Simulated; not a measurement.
Two G0W0 runs on HfSiO4 (Hafnon).

```cif
data_structure
_symmetry_space_group_name_H-M 'P 1'
_symmetry_Int_Tables_number 1
_cell_length_a 5.5217
_cell_length_b 5.5217
_cell_length_c 5.5217
_cell_angle_alpha 106.953
_cell_angle_beta 106.953
_cell_angle_gamma 114.635
_cell_volume 128.80
loop_
_atom_site_label
_atom_site_type_symbol
_atom_site_fract_x
_atom_site_fract_y
_atom_site_fract_z
_atom_site_occupancy
Hf1 Hf 0.75000 0.25000 0.50000 1
Hf2 Hf 0.00000 0.00000 0.00000 1
Si3 Si 0.25000 0.75000 0.50000 1
Si4 Si 0.50000 0.50000 0.00000 1
O5 O 0.13530 0.31980 0.81550 1
O6 O 0.06980 0.75430 0.68450 1
O7 O 0.50430 0.31980 0.18450 1
O8 O 0.06980 0.38530 0.31550 1
O9 O 0.61470 0.93020 0.68450 1
O10 O 0.68020 0.86470 0.18450 1
O11 O 0.24570 0.93020 0.31550 1
O12 O 0.68020 0.49570 0.81550 1
```

The cell and positions come from the Crystallography Open Database and are kept as given unless a step says otherwise. Spin-orbit coupling is left out unless a run names it.

The first (start PBE, 4×4×4 mesh, 537 empty bands, screening to 150 eV, PAW set soft_1 files; 1 × NVIDIA H100 80GB HBM3 (shared by 6 runs) with 2 threads of AMD EPYC 7R13 (Zen 3), shared host) gave, on its mesh: starting gap 5.47 eV, G0W0 gap 7.52 eV, RPA ε∞ (mean) 3.76, 45 s.

The second gave: starting gap 11.89 eV, G0W0 gap 9.65 eV, RPA ε∞ (mean) 2.45, 94 s.

Question: What was changed in the input? Choose among start, files, mesh, bands and cutoff, frequency model or another key.

Changed: start from PBE to PBE with 60 % exact exchange. A jump of this size in the start, with ε∞ moving the other way, marks another functional. Other changes could give like numbers; this is the one that was made.

Limits: not at the basis limit; no spin-orbit coupling.

[Paths, hosts, dates, memory and timing lines, banners, echoed tables and standing remarks are left out of the program output.]

[Logs are printed without paths, hosts, clocks, repeated set-up lines and the standing remarks that a program may print on its own settings, such as how far it seeks lower states.]

[Runs of the session that timed out or met a known fault of the program may be left out.]

[Cells called generated may have been cut or substituted from an entry of the Crystallography Open Database or the Materials Project.]

[Hosts, paths, dates, database ids (printed as entryN), source tags and the programs' standing remarks are cut or masked in the printed files.]
